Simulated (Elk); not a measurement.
# CsH (Fm-3m): optical spectra by all-electron TDDFT kernels and BSE, part 2 of 2

Wanted: ε₂ and ε(0) of CsH (Fm-3m) at five levels, with cost.

Elk 11.2.3 (patched build); PBEsol with a scissors shift, linear response and BSE, all-electron APW+lo. Known limits of the many-body steps: not at the basis limit; bindings not settled in the k mesh.

So far. Step 8 (Adiabatic LDA kernel): ε(0) = 2.60, tallest peak 4.52 at 8.15 eV. Step 10 (BSE): ε(0) = 2.64, tallest peak 5.08 at 3.55 eV; lowest state 3.527 eV.

The database entry behind the starting cell differs from later determinations by our own check (0.1 to 0.3 % short, probably kX units), so it need not match the best structure at ambient conditions.

## (11) BSE, triplet (no exchange term)

Level of this step: Bethe-Salpeter equation on PBEsol with a scissors shift, all-electron APW+lo (Elk).

Contents of elk.in:

```
tasks
  185
  186
  187

xctype
  22

rgkmax
  8.5

gmaxvr
  18.0

lmaxapw
  10

lmaxo
  8

nxlo
  2

lorbcnd
  .true.

autolinengy
  .true.

tshift
  .false.

ngridk
  4 4 4

vkloff
  0.05 0.15 0.25

nempty
  10

swidth
  0.00551

scissor
  0.08287

gmaxrf
  2.5

wplot
  268 100 0
  0.0 0.4926

optcomp
  1 1
  2 2
  3 3

nvbse
  3

ncbse
  3

hxbse
  .false.

sppath
  './'

avec
  -0.0000000000 6.0244468853 6.0244468853
  6.0244468853 -0.0000000000 6.0244468853
  6.0244468853 6.0244468853 -0.0000000000

atoms
  2
  'Cs.in'
  1
  0.0000000000 0.0000000000 0.0000000000
  'H.in'
  1
  0.5000000000 0.5000000000 0.5000000000
```

Command:

```bash
OMP_NUM_THREADS=4 elk > log
```

Numbers of over 12 decimals in the logs are rounded to 6 here.

The program printed:

```text
┌─────────────────────────────────┐
│ Elk code version 11.2.3 started │
└─────────────────────────────────┘

Info(readinput): the functional depends on the density's gradient
 muffin-tin radial points multiplied by    2.00000
 (not where nrmtscf is given)

┌────────────────────┐
│ Current task : 185 │
└────────────────────┘

Info(writehmlbse): setting up BSE Hamiltonian matrix
Info(hmldbse): 1 of 64 k-points
Info(hmldbse): 3 of 64 k-points
[... further progress lines ...]

Info(writehmlbse): BSE Hamiltonian matrix written to HMLBSE.OUT

┌────────────────────┐
│ Current task : 186 │
└────────────────────┘
Info(writeevbse): diagonalising the BSE Hamiltonian matrix

Info(writeevbse):
 BSE eigenvectors and eigenvalues written to EVBSE.OUT
 BSE eigenvalues written to EIGVAL_BSE.OUT

┌────────────────────┐
│ Current task : 187 │
└────────────────────┘

Info(dielectric_bse):
 dielectric tensor written to EPSILON_BSE_ij.OUT
 for components
  i = 1, j = 1
  i = 2, j = 2
  i = 3, j = 3

┌──────────────────┐
│ Elk code stopped │
└──────────────────┘
```

Wall time 37 s (4 threads of Arm Neoverse V2, shared host); peak memory 0.2 GiB.

The lowest triplet lies at 3.429 eV; without spin-orbit coupling triplets are dark, so no spectrum is read.

## (12) BSE, no direct term

Edit elk.in of step 11 so:

```diff
@@ -65,3 +65,3 @@
 
-hxbse
+hdbse
   .false.
```

Command:

```bash
OMP_NUM_THREADS=4 elk > log
```

The program printed:

```text
┌─────────────────────────────────┐
│ Elk code version 11.2.3 started │
└─────────────────────────────────┘

Info(readinput): the functional depends on the density's gradient
 muffin-tin radial points multiplied by    2.00000
 (not where nrmtscf is given)

┌────────────────────┐
│ Current task : 185 │
└────────────────────┘

Info(writehmlbse): setting up BSE Hamiltonian matrix
Info(hmlxbse): 1 of 64 k-points
Info(hmlxbse): 2 of 64 k-points
[... further progress lines ...]

Info(writehmlbse): BSE Hamiltonian matrix written to HMLBSE.OUT

┌────────────────────┐
│ Current task : 186 │
└────────────────────┘
Info(writeevbse): diagonalising the BSE Hamiltonian matrix

Info(writeevbse):
 BSE eigenvectors and eigenvalues written to EVBSE.OUT
 BSE eigenvalues written to EIGVAL_BSE.OUT

┌────────────────────┐
│ Current task : 187 │
└────────────────────┘

Info(dielectric_bse):
 dielectric tensor written to EPSILON_BSE_ij.OUT
 for components
  i = 1, j = 1
  i = 2, j = 2
  i = 3, j = 3

┌──────────────────┐
│ Elk code stopped │
└──────────────────┘
```

Elapsed: 13 s, on 4 threads; peak memory 0.21 GiB.

ε(0) = 2.17, tallest peak 4.77 at 8.30 eV; lowest state 4.517 eV.

## (13) BSE, fewer transitions

Edit elk.in of step 12 so:

```diff
@@ -60,9 +60,6 @@
 nvbse
-  3
+  2
 
 ncbse
-  3
-
-hdbse
-  .false.
+  2
```

Command:

```bash
OMP_NUM_THREADS=4 elk > log
```

The program printed:

```text
┌─────────────────────────────────┐
│ Elk code version 11.2.3 started │
└─────────────────────────────────┘

Info(readinput): the functional depends on the density's gradient
 muffin-tin radial points multiplied by    2.00000
 (not where nrmtscf is given)

┌────────────────────┐
│ Current task : 185 │
└────────────────────┘

Info(writehmlbse): setting up BSE Hamiltonian matrix
Info(hmlxbse): 1 of 64 k-points
Info(hmlxbse): 2 of 64 k-points
[... further progress lines ...]

Info(writehmlbse): BSE Hamiltonian matrix written to HMLBSE.OUT

┌────────────────────┐
│ Current task : 186 │
└────────────────────┘
Info(writeevbse): diagonalising the BSE Hamiltonian matrix

Info(writeevbse):
 BSE eigenvectors and eigenvalues written to EVBSE.OUT
 BSE eigenvalues written to EIGVAL_BSE.OUT

┌────────────────────┐
│ Current task : 187 │
└────────────────────┘

Info(dielectric_bse):
 dielectric tensor written to EPSILON_BSE_ij.OUT
 for components
  i = 1, j = 1
  i = 2, j = 2
  i = 3, j = 3

┌──────────────────┐
│ Elk code stopped │
└──────────────────┘
```

Run time: 34 s. Hardware: 4 threads; peak memory 0.21 GiB; 2.5 min of CPU time.

ε(0) = 2.00, tallest peak 4.31 at 3.55 eV; lowest state 3.537 eV.

## (14) BSE, beyond Tamm-Dancoff

Edit elk.in of step 13 so:

```diff
@@ -60,6 +60,9 @@
 nvbse
-  2
+  3
 
 ncbse
-  2
+  3
+
+bsefull
+  .true.
```

Command:

```bash
OMP_NUM_THREADS=4 elk > log
```

The program printed:

```text
┌─────────────────────────────────┐
│ Elk code version 11.2.3 started │
└─────────────────────────────────┘

Info(readinput): the functional depends on the density's gradient
 muffin-tin radial points multiplied by    2.00000
 (not where nrmtscf is given)

┌────────────────────┐
│ Current task : 185 │
└────────────────────┘

Info(writehmlbse): setting up BSE Hamiltonian matrix
Info(hmlxbse): 1 of 64 k-points
Info(hmlxbse): 3 of 64 k-points
[... further progress lines ...]

Info(writehmlbse): BSE Hamiltonian matrix written to HMLBSE.OUT

┌────────────────────┐
│ Current task : 186 │
└────────────────────┘
Info(writeevbse): diagonalising the BSE Hamiltonian matrix

Info(writeevbse):
 BSE eigenvectors and eigenvalues written to EVBSE.OUT
 BSE eigenvalues written to EIGVAL_BSE.OUT

┌────────────────────┐
│ Current task : 187 │
└────────────────────┘

Info(dielectric_bse):
 dielectric tensor written to EPSILON_BSE_ij.OUT
 for components
  i = 1, j = 1
  i = 2, j = 2
  i = 3, j = 3

┌──────────────────┐
│ Elk code stopped │
└──────────────────┘
```

Run time: 79 s. Hardware: 4 threads; peak memory 0.23 GiB; 5.1 min of CPU time.

ε(0) = 2.64, tallest peak 5.09 at 3.55 eV; lowest state 3.526 eV.

## (15) BSE, no conduction bands

Edit elk.in of step 14 so:

```diff
@@ -63,6 +63,3 @@
 ncbse
-  3
-
-bsefull
-  .true.
+  0
```

Command:

```bash
OMP_NUM_THREADS=4 elk > log
```

The program printed:

```text
┌─────────────────────────────────┐
│ Elk code version 11.2.3 started │
└─────────────────────────────────┘

Info(readinput): the functional depends on the density's gradient
 muffin-tin radial points multiplied by    2.00000
 (not where nrmtscf is given)

┌────────────────────┐
│ Current task : 185 │
└────────────────────┘

Error(genidxbse): invalid number of valence or conduction transition states : 3 0
```

Run time: 0.72 s. Hardware: 4 threads; peak memory 0.13 GiB.

The run stopped with an error after 0.72 s.

The program's words: Error(genidxbse): invalid number of valence or conduction transition states : 3 0

The fault put into this input: no conduction bands.

## (16) The spectra together

All on the shifted 4×4×4 mesh, broadened by 0.15 eV. Times are wall times on 4 threads of Arm Neoverse V2, shared host, good to a factor of about two. BSE times leave out the screening step.

```
                          level  ε(0)  tallest peak (eV)  height  lowest state (eV)  binding (eV)   time
          independent particles  2.78               8.10    4.57                  -             -  2.1 s
          RPA with local fields  2.46               8.20    3.95                  -             -  5.7 s
               bootstrap kernel  2.90               5.70    5.35                  -             -  5.9 s
           adiabatic LDA kernel  2.60               8.15    4.52                  -             -  7.6 s
                            BSE  2.64               3.55    5.08              3.527         0.982   48 s
BSE, triplet (no exchange term)     -                  -       -              3.429         1.081   37 s
            BSE, no direct term  2.17               8.30    4.77              4.517        -0.007   13 s
         BSE, fewer transitions  2.00               3.55    4.31              3.537         0.972   34 s
       BSE, beyond Tamm-Dancoff  2.64               3.55    5.09              3.526         0.984   79 s
```

## (17) Results

```
PBEsol gap            : 2.15 eV
TB09 gap              : 4.40 eV (loop not fully converged; the shift rests on it)
lowest exciton, BSE   : 3.53 eV (not settled in the k mesh)
kernel nearest to BSE : bootstrap kernel
```

What this shows: Judged by the weight under ε₂ up to 1 eV above the direct gap, bootstrap kernel comes nearest to BSE (46 % of it); the others hold 24 % (independent particles), 23 % (adiabatic LDA kernel) and 20 % (RPA with local fields). BSE puts the lowest exciton at 3.53 eV, 0.98 eV under the least direct gap on this mesh; one mesh cell's Coulomb term is 1.04 eV, so the binding is not shown settled. Local fields lower ε(0) from 2.78 to 2.46. BSE gives 2.64 from its narrow window of bands, against 2.17 without the direct term. No kernel puts its tallest peak under the direct gap; smaller peaks under it are not judged by this test. The variant «triplet (no exchange term)» moves the lowest state by −0.099 eV. The variant «no direct term» moves the lowest state by +0.989 eV. The variant «fewer transitions» moves the lowest state by +0.009 eV. The variant «beyond Tamm-Dancoff» moves the lowest state by −0.002 eV. The mesh is coarse, so peak shapes are jagged and only trends between levels carry over. The shifted mesh breaks the symmetry, so axes that should agree can differ.

[Paths, hosts, dates, memory and timing lines, banners, echoed tables and standing remarks are left out of the program output.]

[Logs are printed without paths, hosts, clocks, repeated set-up lines and the standing remarks that a program may print on its own settings, such as how far it seeks lower states.]

[Runs of the session that timed out or met a known fault of the program may be left out.]

[Hosts, paths, dates, database ids (printed as entryN), source tags and the programs' standing remarks are cut or masked in the printed files.]
